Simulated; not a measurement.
# Magnetic state of CsEuCl3 from several starts

Aim: find out whether CsEuCl3 carries moments, and which collinear order costs least.

Method: LDA with U = 6 eV on Eu f; plane-wave spin-polarised DFT, collinear, default PAW files, self-consistent single point.

## 1. The starting structure

The structure is tetragonal, space group P4mm (No. 99). The conventional cell has a = 5.588 Å, b = 5.588 Å, c = 5.619 Å, α = 90.00°, β = 90.00°, γ = 90.00°. Nearest to Cs lie 12 Cl at 3.95 to 3.96 Å. Nearest to Eu lie 6 Cl at 2.60 to 3.02 Å. Nearest to Cl lie 2 Eu at 2.60 to 3.02 Å and 4 Cs at 3.95 Å. Cl has 2 Eu at 2.79 Å and 4 Cs at 3.96 Å nearest. Farther neighbours and most contacts between anions are not listed.

## 2. Start 1: ferro +

The first start has every moment pointing the same way.

Contents of input.yaml:

```yaml
crystal:
  lattice:
    - [5.588, 0.0, 0.0]
    - [0.0, 5.588, 0.0]
    - [0.0, 0.0, 5.619]
  atoms:
    - { symbol: Cs, position: [0.0, 0.0, 0.0] }
    - { symbol: Eu, position: [0.5, 0.5, 0.512], spin: 7.0 }
    - { symbol: Cl, position: [0.5, 0.5, 0.974] }
    - { symbol: Cl, position: [0.0, 0.5, 0.5] }
    - { symbol: Cl, position: [0.5, 0.0, 0.5] }
magnetization:
  spin_polarized: true
kpoints:
  mp_grid: { grid: [6, 6, 6] }
hamiltonian:
  xc: lda
  hubbard:
    sites: [{ species: Eu, l: f, u_eff: 6.0 }]
    projectors: ortho-atomic
scf:
  occupations: { method: fermi_dirac, width: 0.05 }
  lower_state_search: "off"
checkpoint:
  write: ground.run
  compress: false
  write_wavefunctions: false
  write_every: 100000
```

The run is started by

```console
$ dft run input.yaml --threads 4 --pin off --max-ram 8192MiB --backend cpu --events-out ev --progress --plain --runs-dir out
```

Numbers of over 12 decimals in the logs are rounded to 6 here.

What it wrote:

```text
Engine: dft, aarch64-unknown-linux-gnu
Pseudopotentials: kind: paw
Pseudopotential: Cs, paw, valence charge 9, recommended cutoff 420 eV (normal), Cs.paw
Pseudopotential: Eu, paw, valence charge 17, recommended cutoff 420 eV (normal), Eu.paw
Pseudopotential: Cl, paw, valence charge 7, recommended cutoff 420 eV (normal), Cl.paw
Functional definition: SPW92
  exchange = slater_x
  correlation = pw_c
Crystal: 5 atoms, lattice volume = 175.457 Å³
Basis set: ecut = 420 eV, 3407 PW (Γ)
Bands: 33, of which v1, the nominal top of the filled ones, is band 24 counted from 1 (23 counted from 0)
Symmetry: 8 space group operations
Space group: P4mm (ITA 99), of the structure as read, at distance tolerance 5.6e-5 Å
Magnetic group: BNS 99.163 (UNI 823), of the structure as read, at distance tolerance 5.6e-5 Å
k-points: 40 of 216 (time reversal used)
Non-local potential: Cs, projectors of the file, l = 0: 3, l = 1: 2, l = 2: 2, l = 3: 2
Non-local potential: Eu, projectors of the file, l = 0: 3, l = 1: 2, l = 2: 2, l = 3: 3
Non-local potential: Cl, projectors of the file, l = 0: 2, l = 1: 2, l = 2: 2
PAW form: soft (Blöchl's): semilocal exchange-correlation on the pseudo side does not see the compensation charge
PAW frozen core: Cs, regenerated for the run's functional, and the local potential with it (the file was generated under x = pbe(κ = 0.804, μ = 0.219515), c = pbe(β = 0.066725))
PAW frozen core: Eu, regenerated for the run's functional, and the local potential with it (the file was generated under x = pbe(κ = 0.804, μ = 0.219515), c = pbe(β = 0.066725))
PAW frozen core: Cl, regenerated for the run's functional, and the local potential with it (the file was generated under x = pbe(κ = 0.804, μ = 0.219515), c = pbe(β = 0.066725))
PAW one-centre angular grid: Cs, 194 points (default); XC on 64 Gauss nodes
PAW one-centre angular grid: Eu, 590 points (default); XC on 64 Gauss nodes
PAW one-centre angular grid: Cl, 110 points (default); XC on 64 Gauss nodes
Initial density: superposition of atomic densities (chi_scale 0.1, normalization cell, long waves kept (reshape's long-wave potential 0.01 eV rms))
Starting moments: Σ|m| = 7 μB on 1 of 5 sites
Initial wavefunctions: pseudopotential atomic-orbital guess
Functional: x = slater, c = lda
SCF iter   1: F=—  HF=-17213.433933 eV  |F-HF|=—  |Δ(HF+E_count)|=         —  Δρ=1.61e-1 (↑1.61e-1 ↓1.16e-1)  dr2=5.92e0  dr2_m=3.05e1  M=7.000 μB ∫|m|=7.298 μB  β_m=1.00  ethr=3.10e-3  ⟨swp⟩=9.3  Hψ=13506  notcnv=0
preconditioner: auto → Resta (q_TF=auto, 2.191 Å⁻¹)  ε∞=3.6  [insulator: Δε(μ)=3.675 eV  Ē_g=11.094 eV  σ=0.050 eV  W_gap=1.00  n_scr=26 (ndim 8)  ℏωp=17.7 eV  f_vac=0.009  D(μ)=0.00/eV (n_scr^D=0)  ε∞_Penn≈3.6]
spin=Collinear: Resta preconditioning applied to the charge; magnetization (m = ρ↑ − ρ↓) channel mixes plain (no charge-response kernel on spin).
SCF iter   2: F=—  HF=-17205.542441 eV  |F-HF|=—  |Δ(HF+E_count)|=    7.89e0  Δρ=2.90e-2 (↑2.90e-2 ↓1.29e-2)  dr2=1.66e0  dr2_m=5.61e-1  M=7.000 μB ∫|m|=7.167 μB  β_m=1.00  ethr=3.10e-3  ⟨swp⟩=3.3  Hψ=7162  notcnv=0  defer=178
SCF iter   3: F=—  HF=-17208.201249 eV  |F-HF|=—  |Δ(HF+E_count)|=    2.66e0  Δρ=5.65e-3 (↑5.65e-3 ↓3.92e-3)  dr2=3.13e-1  dr2_m=6.47e-3  M=7.000 μB ∫|m|=7.115 μB  β_m=1.00  ethr=3.10e-3  ⟨swp⟩=3.7  Hψ=6099  notcnv=0  defer=179
SCF iter   4: F=—  HF=-17210.765792 eV  |F-HF|=—  |Δ(HF+E_count)|=    2.56e0  Δρ=3.14e-3 (↑3.14e-3 ↓2.50e-3)  dr2=4.35e-2  dr2_m=5.21e-3  M=7.000 μB ∫|m|=7.102 μB  β_m=0.30  ethr=6.65e-4  ⟨swp⟩=4.1  Hψ=6563  notcnv=0  defer=160
SCF iter   5: F=—  HF=-17212.394092 eV  |F-HF|=—  |Δ(HF+E_count)|=    1.63e0  Δρ=2.85e-3 (↑1.12e-3 ↓2.85e-3)  dr2=1.07e-2  dr2_m=4.53e-3  M=7.000 μB ∫|m|=7.097 μB  β_m=0.30  ethr=9.25e-5  ⟨swp⟩=3.0  Hψ=5619  notcnv=0  defer=161
SCF iter   6: F=—  HF=-17213.001370 eV  |F-HF|=—  |Δ(HF+E_count)|=   6.07e-1  Δρ=2.60e-3 (↑2.60e-3 ↓2.25e-3)  dr2=1.81e-3  dr2_m=9.16e-3  M=7.000 μB ∫|m|=7.093 μB  β_m=0.30  ethr=2.28e-5  ⟨swp⟩=2.5  Hψ=5450  notcnv=0  defer=161
SCF iter   7: F=—  HF=-17213.256173 eV  |F-HF|=—  |Δ(HF+E_count)|=   2.55e-1  Δρ=2.09e-3 (↑1.51e-3 ↓2.09e-3)  dr2=6.82e-4  dr2_m=5.16e-3  M=7.000 μB ∫|m|=7.091 μB  β_m=0.30  ethr=3.86e-6  ⟨swp⟩=2.0  Hψ=4728  notcnv=0  defer=161
SCF iter   8: F=—  HF=-17213.376432 eV  |F-HF|=—  |Δ(HF+E_count)|=   1.20e-1  Δρ=1.68e-3 (↑1.55e-3 ↓1.68e-3)  dr2=4.62e-5  dr2_m=4.18e-3  M=7.000 μB ∫|m|=7.090 μB  β_m=0.30  ethr=1.45e-6  ⟨swp⟩=2.1  Hψ=4756  notcnv=0  defer=161
Mixer restart at iter 8: flushing history
spin-set hold released at iteration 8 (site moments contracting): the magnetisation degrees of freedom join the quasi-Newton model from the next iteration; the mixer history was flushed
SCF iter   9: F=—  HF=-17213.435385 eV  |F-HF|=—  |Δ(HF+E_count)|=   5.90e-2  Δρ=1.39e-3 (↑1.21e-3 ↓1.39e-3)  dr2=5.82e-5  dr2_m=2.72e-3  M=7.000 μB ∫|m|=7.089 μB  β_m=0.65  ethr=9.82e-8  ⟨swp⟩=3.0  Hψ=4855  notcnv=0  defer=161
SCF iter  10: F=—  HF=-17213.495287 eV  |F-HF|=—  |Δ(HF+E_count)|=   5.99e-2  Δρ=5.41e-4 (↑5.41e-4 ↓2.30e-4)  dr2=1.39e-4  dr2_m=2.37e-4  M=7.000 μB ∫|m|=7.087 μB  β_m=0.69  ethr=9.82e-8  ⟨swp⟩=3.0  Hψ=6721  notcnv=0  defer=161
SCF iter  11: F=—  HF=-17213.495267 eV  |F-HF|=—  |Δ(HF+E_count)|=   2.05e-5  Δρ=1.43e-4 (↑6.02e-5 ↓1.43e-4)  dr2=3.11e-5  dr2_m=1.05e-5  M=7.000 μB ∫|m|=7.088 μB  β_m=0.66  ethr=9.82e-8  ⟨swp⟩=2.4  Hψ=4514  notcnv=0  defer=161
SCF iter  12: F=—  HF=-17213.495261 eV  |F-HF|=—  |Δ(HF+E_count)|=   5.27e-6  Δρ=5.51e-5 (↑3.52e-5 ↓5.51e-5)  dr2=7.06e-7  dr2_m=3.25e-6  M=7.000 μB ∫|m|=7.088 μB  β_m=0.83  ethr=6.62e-8  ⟨swp⟩=1.5  Hψ=3582  notcnv=0  defer=161
SCF iter  13: F=—  HF=-17213.495264 eV  |F-HF|=—  |Δ(HF+E_count)|=   3.24e-6  Δρ=1.73e-5 (↑1.23e-5 ↓1.73e-5)  dr2=5.40e-8  dr2_m=3.51e-7  M=7.000 μB ∫|m|=7.088 μB  β_m=0.90  ethr=2.13e-10  ⟨swp⟩=15.6  Hψ=16942  notcnv=0
iter 14 met the thresholds in force, and the SCF goes on: an eigenvalue changes by 0.19 meV, over its tolerance of 0.06 meV (output.eigenvalues, Limitations)
SCF iter  14: F=-17213.495265 eV  HF=-17213.495265 eV  |F-HF|=7.04e-9  |Δ(HF+E_count)|=   3.66e-7  Δρ=2.82e-6 (↑2.05e-6 ↓2.82e-6)  dr2=2.31e-9  dr2_m=9.37e-9  M=7.000 μB ∫|m|=7.088 μB  β_m=0.95  ethr=1.15e-10  ⟨swp⟩=3.0  Hψ=6639  notcnv=0
SCF iter  15: F=-17213.495265 eV  HF=-17213.495265 eV  |F-HF|=1.24e-10  |Δ(HF+E_count)|=   9.98e-9  Δρ=2.57e-7 (↑1.71e-7 ↓2.57e-7)  dr2=2.37e-10  dr2_m=4.82e-11  M=7.000 μB ∫|m|=7.088 μB  ethr=4.91e-12  ⟨swp⟩=1.4  Hψ=7301  notcnv=0
SCF 1 converged in 15 iterations: F = -17213.495265 eV  dr2 = 2.37e-10
  greatest PAW one-centre occupation: 1.000 electrons in one spin orbital (limit 2), on the Eu atom at site 1 (counted from 0), in its partial waves of l = 0
SCF converged after 15 iterations
an eigenvalue changed by more than its tolerance at an iteration that met the thresholds in force, so the SCF went on 1 time: the last check found none over its tolerance
Magnetization: 7.0000 μB (27.0000 up, 20.0000 down)
Absolute magnetization: 7.0881 μB (∫|ρ↑−ρ↓|, with the PAW one-centre terms)
Spin contamination: 0.0060 ħ² per cell (⟨S²⟩ above its minimum at these occupations)
Per-site moments (μB) at R_I (Å): [(0.000978489, 1.631030), (6.777435, 1.070841), (-0.013109, 1.070841), (-0.011808, 1.152861), (-0.011808, 1.152861)]
Free energy (F): -17213.495265 eV
Harris-Foulkes:  -17213.495265 eV  (|F-HF|=1.24e-10)
Internal energy: -17213.495265 eV  (E = F + TS)
E sigma→0 (E₀):  -17213.495265 eV
Fermi energy:    5.414655 eV
--- Per-component energies (eV) ---
  E_band       = -219.675224
  E_kinetic    = 975.827706
  E_local      = -3917.461983  (includes V_loc(G=0)·N_el)
  E_nonlocal   = 613.090158
  E_hartree    = 1536.953888
  E_xc         = -665.206205
  E_vxc        = -692.198410  (∫ρ·V_xc dr)
  E_hubbard    = 0.150659  (on-site DFT+U / exact-exchange correction)
  E_vhub       = -20.657526  (the Hubbard potential's part of the band-sum identity)
  E_paw        = -12972.930815  (= ΣΔE_a)
  E_vpaw       = -252.183427  (= ΣTr[D̂ρ^β])
  E_aug_tail   = 0.000295  (compensation charges beyond the density's cutoff)
  E_ewald      = -2785.895888
  E_core_change = 1.976920  (= ΣΔE_core)
  E_smearing   = -0.000000  (= −TS)
  E_closure    = -0.000000  (closes the sum)
  Σ components = -17213.495265   (vs F -17213.495265, Δ=0.00e0)
Occupation matrices written to <dir>
```

Wall time 19 s (4 threads of Arm Neoverse V2, shared host); peak memory 0.72 GiB; 72 s of CPU time.

The column dr2 measures how far the density is from self-consistency, as an energy; F and HF (Harris–Foulkes) agree once it is small.

Site moment by atom:

```tsv
atom	site moment (μB)
Cs1	0.00
Eu2	6.78
Cl3	-0.01
Cl4	-0.01
Cl5	-0.01
```

The run ends ferromagnetic, with moments up to 6.78 μB.

## 3. Start 2: antiferro q=(1/2,1/2,0) +−

Wavevectors q are in fractions of the reciprocal vectors of the first cell as typed.

Now an order with opposed moments, at the same cutoff and smearing.

The cell is doubled to 10 atoms to hold this order.

input.yaml, the sections that differ from step 2:

```yaml
crystal:
  lattice:
    - [11.176, 0.0, 0.0]
    - [5.588, 5.588, 0.0]
    - [0.0, 0.0, 5.619]
  atoms:
    - { symbol: Cs, position: [0.0, 0.0, 0.0] }
    - { symbol: Cs, position: [0.5, 0.0, 0.0] }
    - { symbol: Eu, position: [0.0, 0.5, 0.512], spin: 7.0 }
    - { symbol: Eu, position: [0.5, 0.5, 0.512], spin: -7.0 }
    - { symbol: Cl, position: [0.0, 0.5, 0.974] }
    - { symbol: Cl, position: [0.5, 0.5, 0.974] }
    - { symbol: Cl, position: [0.75, 0.5, 0.5] }
    - { symbol: Cl, position: [0.25, 0.5, 0.5] }
    - { symbol: Cl, position: [0.25, 0.0, 0.5] }
    - { symbol: Cl, position: [0.75, 0.0, 0.5] }
kpoints:
  mp_grid: { grid: [3, 6, 6] }
# magnetization, hamiltonian, scf, checkpoint: as in step 2
```

What it wrote:

```text
[...]
Crystal: 10 atoms, lattice volume = 350.915 Å³
Basis set: ecut = 420 eV, 6811 PW (Γ)
Bands: 65, of which v1, the nominal top of the filled ones, is band 47 counted from 1 (46 counted from 0)
[... 1 set-up line as in the run before ...]
[...]
k-points: 24 of 108 (time reversal used)
[...]
Starting moments: Σ|m| = 14 μB on 2 of 10 sites
Starting magnetic order: antiferromagnet; a translation exchanges its spin sublattices: spin-degenerate at every k-point
[...]
the translation (0.5, 0, 0) carries every atom to within crystal.symmetry.tolerance of an atom of its element with the starting moment reversed, but both spin channels are solved: the dense FFT box has an odd point count along it
SCF iter   1: F=—  HF=-34426.904345 eV  |F-HF|=—  |Δ(HF+E_count)|=         —  Δρ=1.40e-1 (↑1.40e-1 ↓1.40e-1)  dr2=1.19e1  dr2_m=6.10e1  M=0.000 μB ∫|m|=14.599 μB  β_m=1.00  ethr=3.10e-3  ⟨swp⟩=12.2  Hψ=18970  notcnv=0  defer=4
[...]
SCF iter  13: F=-34426.990277 eV  HF=-34426.990277 eV  |F-HF|=2.20e-9  |Δ(HF+E_count)|=   1.44e-8  Δρ=7.86e-7 (↑7.86e-7 ↓6.15e-7)  dr2=3.80e-9  dr2_m=1.07e-9  M=0.000 μB ∫|m|=14.170 μB  ethr=4.66e-11  ⟨swp⟩=1.0  Hψ=8138  notcnv=0
SCF 1 converged in 13 iterations: F = -34426.990277 eV  dr2 = 3.80e-9
[...]
SCF converged after 13 iterations
[...]
Magnetization: 0.0000 μB (47.0000 up, 47.0000 down)
Absolute magnetization: 14.1698 μB (∫|ρ↑−ρ↓|, with the PAW one-centre terms)
[...]
Per-site moments (μB) at R_I (Å): [(-3.117185644805375e-8, 1.631030), (-3.1171854788589284e-8, 1.631030), (6.778823, 1.070841), (-6.778819, 1.070841), (-0.013067, 1.070841), (0.013066, 1.070841), (-1.2727741411838686e-7, 1.152861), (-1.2727741733580342e-7, 1.152861), (-1.272774171595184e-7, 1.152861), (-1.2727741755412362e-7, 1.152861)]
Free energy (F): -34426.990277 eV
[...]
Internal energy: -34426.990277 eV  (E = F + TS)
E sigma→0 (E₀):  -34426.990277 eV
Fermi energy:    5.400075 eV
[...]
Occupation matrices written to <dir>
```

Wall time 35 s (4 threads); peak memory 1.4 GiB; 2.3 min of CPU time.

Site moment by atom:

```tsv
atom	site moment (μB)
Cs1	0.00
Cs2	0.00
Eu3	6.78
Eu4	-6.78
Cl5	-0.01
Cl6	0.01
Cl7	0.00
Cl8	0.00
Cl9	0.00
Cl10	0.00
```

The run ends antiferromagnetic, with moments up to 6.78 μB.

## 4. Order 3, typed as antiferro q=(0,0,1/2) +−

The density is converged from the given moments; the state reached depends on that start.

The cell is doubled to 10 atoms to hold this order.

This run holds the same structure in another cell (a 11.176 → 5.588 Å, b 7.903 → 5.588 Å, c 5.619 → 11.238 Å, γ 45.0 → 90.0°).

input.yaml, the sections that differ from step 3:

```yaml
crystal:
  lattice:
    - [5.588, 0.0, 0.0]
    - [0.0, 5.588, 0.0]
    - [0.0, 0.0, 11.238]
  atoms:
    - { symbol: Cs, position: [0.0, 0.0, 0.0] }
    - { symbol: Cs, position: [0.0, 0.0, 0.5] }
    - { symbol: Eu, position: [0.5, 0.5, 0.256], spin: 7.0 }
    - { symbol: Eu, position: [0.5, 0.5, 0.756], spin: -7.0 }
    - { symbol: Cl, position: [0.5, 0.5, 0.487] }
    - { symbol: Cl, position: [0.5, 0.5, 0.987] }
    - { symbol: Cl, position: [0.0, 0.5, 0.25] }
    - { symbol: Cl, position: [0.0, 0.5, 0.75] }
    - { symbol: Cl, position: [0.5, 0.0, 0.25] }
    - { symbol: Cl, position: [0.5, 0.0, 0.75] }
kpoints:
  mp_grid: { grid: [6, 6, 3] }
# magnetization, hamiltonian, scf, checkpoint: as in step 3
```

What it wrote:

```text
[...]
Crystal: 10 atoms, lattice volume = 350.915 Å³
Basis set: ecut = 420 eV, 6825 PW (Γ)
Bands: 65, of which v1, the nominal top of the filled ones, is band 47 counted from 1 (46 counted from 0)
[... 1 set-up line as in the run before ...]
[...]
k-points: 20 of 108 (time reversal used)
[...]
Starting moments: Σ|m| = 14 μB on 2 of 10 sites
[...]
Per-site moments (μB) at R_I (Å): [(-0.000114738, 1.631030), (0.000114738, 1.631030), (6.778056, 1.070841), (-6.778056, 1.070841), (-0.00397447, 1.070841), (0.00397447, 1.070841), (-0.011775, 1.152861), (0.011775, 1.152861), (-0.011775, 1.152861), (0.011775, 1.152861)]
Free energy (F): -34426.990323 eV
[...]
Internal energy: -34426.990323 eV  (E = F + TS)
E sigma→0 (E₀):  -34426.990323 eV
Fermi energy:    5.409645 eV
[...]
Occupation matrices written to <dir>
[key lines of the parts left out:]
SCF converged after 15 iterations
Magnetization: 0.0000 μB (47.0000 up, 47.0000 down)
```

The job ended after 18 s (4 threads; peak memory 1.2 GiB).

Site moment by atom:

```tsv
atom	site moment (μB)
Cs1	0.00
Cs2	0.00
Eu3	6.78
Eu4	-6.78
Cl5	0.00
Cl6	0.00
Cl7	-0.01
Cl8	0.01
Cl9	-0.01
Cl10	0.01
```

The run ends antiferromagnetic, with moments up to 6.78 μB.

## 5. Order 4, typed as antiferro q=(0,1/2,1/2) +−

The density is converged from the given moments; the state reached depends on that start.

The cell is doubled to 10 atoms to hold this order.

This run holds the same structure in another cell (b 5.588 → 11.176 Å, c 11.238 → 7.925 Å, α 90.0 → 45.2°).

input.yaml, the sections that differ from step 4:

```yaml
crystal:
  lattice:
    - [5.588, 0.0, 0.0]
    - [0.0, 11.176, 0.0]
    - [0.0, 5.588, 5.619]
  atoms:
    - { symbol: Cs, position: [0.0, 0.0, 0.0] }
    - { symbol: Cs, position: [0.0, 0.5, 0.0] }
    - { symbol: Eu, position: [0.5, 0.994, 0.512], spin: 7.0 }
    - { symbol: Eu, position: [0.5, 0.494, 0.512], spin: -7.0 }
    - { symbol: Cl, position: [0.5, 0.763, 0.974] }
    - { symbol: Cl, position: [0.5, 0.263, 0.974] }
    - { symbol: Cl, position: [0.0, 0.0, 0.5] }
    - { symbol: Cl, position: [0.0, 0.5, 0.5] }
    - { symbol: Cl, position: [0.5, 0.75, 0.5] }
    - { symbol: Cl, position: [0.5, 0.25, 0.5] }
kpoints:
  mp_grid: { grid: [6, 3, 6] }
# magnetization, hamiltonian, scf, checkpoint: as in step 4
```

What it wrote:

```text
[...]
Crystal: 10 atoms, lattice volume = 350.915 Å³
Basis set: ecut = 420 eV, 6835 PW (Γ)
Bands: 65, of which v1, the nominal top of the filled ones, is band 47 counted from 1 (46 counted from 0)
Symmetry: 4 space group operations
[...]
k-points: 32 of 108 (time reversal used)
[...]
Starting moments: Σ|m| = 14 μB on 2 of 10 sites
[...]
Free energy (F): -34426.990229 eV
[...]
Internal energy: -34426.990229 eV  (E = F + TS)
E sigma→0 (E₀):  -34426.990229 eV
Fermi energy:    5.399740 eV
[...]
Occupation matrices written to <dir>
[key lines of the parts left out:]
SCF converged after 14 iterations
Magnetization: 0.0000 μB (47.0000 up, 47.0000 down)
```

Wall time 61 s (4 threads); peak memory 1.7 GiB.

The run ends antiferromagnetic, with moments up to 6.78 μB.

## 6. Run 5 (antiferro q=(0,1/2,0) +−)

The cell is doubled to 10 atoms to hold this order.

This run holds the same structure in another cell (c 7.925 → 5.619 Å, α 45.2 → 90.0°).

input.yaml, the sections that differ from step 5:

```yaml
crystal:
  lattice:
    - [5.588, 0.0, 0.0]
    - [0.0, 11.176, 0.0]
    - [0.0, 0.0, 5.619]
  atoms:
    - { symbol: Cs, position: [0.0, 0.0, 0.0] }
    - { symbol: Cs, position: [0.0, 0.5, 0.0] }
    - { symbol: Eu, position: [0.5, 0.25, 0.512], spin: 7.0 }
    - { symbol: Eu, position: [0.5, 0.75, 0.512], spin: -7.0 }
    - { symbol: Cl, position: [0.5, 0.25, 0.974] }
    - { symbol: Cl, position: [0.5, 0.75, 0.974] }
    - { symbol: Cl, position: [0.0, 0.25, 0.5] }
    - { symbol: Cl, position: [0.0, 0.75, 0.5] }
    - { symbol: Cl, position: [0.5, 0.0, 0.5] }
    - { symbol: Cl, position: [0.5, 0.5, 0.5] }
# magnetization, kpoints, hamiltonian, scf, checkpoint: as in step 5
```

What it wrote:

```text
[...]
Crystal: 10 atoms, lattice volume = 350.915 Å³
Basis set: ecut = 420 eV, 6845 PW (Γ)
Bands: 65, of which v1, the nominal top of the filled ones, is band 47 counted from 1 (46 counted from 0)
[... 1 set-up line as in the run before ...]
[...]
k-points: 32 of 108 (time reversal used)
[...]
Starting moments: Σ|m| = 14 μB on 2 of 10 sites
[...]
Free energy (F): -34426.990372 eV
[...]
Internal energy: -34426.990372 eV  (E = F + TS)
E sigma→0 (E₀):  -34426.990372 eV
Fermi energy:    5.409765 eV
[...]
Occupation matrices written to <dir>
[key lines of the parts left out:]
SCF converged after 12 iterations
Magnetization: 0.0000 μB (47.0000 up, 47.0000 down)
```

Wall time 42 s (4 threads); peak memory 1.6 GiB.

The run ends antiferromagnetic, with moments up to 6.78 μB.

## 7. Energies of the orders

Lowest of the starts tried; no proof of the ground state. Ranking, by row:

```tsv
typed order	final state	order kept	energy over the lowest (meV an atom)	energy (meV a magnetic atom)	largest moment (μB)	net moment (μB a cell)	atoms
ferro +	ferromagnetic	yes	0	0	6.777	7	5
antiferro q=(0,1/2,0) +-	antiferromagnetic	yes	0.016	0.079	6.778	0	10
antiferro q=(0,0,1/2) +-	antiferromagnetic	yes	0.021	0.103	6.778	0	10
antiferro q=(1/2,1/2,0) +-	antiferromagnetic	yes	0.025	0.127	6.779	0	10
antiferro q=(0,1/2,1/2) +-	antiferromagnetic	yes	0.03	0.15	6.779	0	10
```

## 8. Summary of results

| Item | Value |
| --- | --- |
| lowest state found | ferromagnetic (typed ferro +) |
| largest site moment in that state | 6.78 μB |
| net moment a cell in that state | 7 μB |
| next state | antiferromagnetic, 0.0790 meV a magnetic atom higher |

What this shows: Of the runs that finished, the ferromagnetic state from the start «ferro +» lies lowest, with moments up to 6.78 μB, 0.079 meV a magnetic atom below the next, an antiferromagnetic state. The two lowest states lie so close that the mesh, the functional or spin–orbit coupling could swap them. The moments on Eu change by no more than 1 % between the orders, so they keep their size.

What this leaves open: Only 5 distinct collinear end states were compared; further patterns, canted and longer-period orders are not in the ranking. The cell is a database entry; whether it is the phase that this substance takes at low temperature was not checked, so the results belong to this structure alone. The program's own search for lower states was off in the run that this rests on. The 4f shell is half filled, so it carries no orbital moment to first order.

[Logs and program files are shortened in this print: banners, set-up blocks, solver, clock and traceback lines can be left out without a mark of their own.]

[Logs are printed without paths, hosts, clocks, repeated set-up lines and the standing remarks that a program may print on its own settings, such as how far it seeks lower states.]

[Hosts, paths, dates, database ids (printed as entryN), source tags and the programs' standing remarks are cut or masked in the printed files.]

[Where a cell is said to come from a database of computed structures, the database is the Materials Project.]
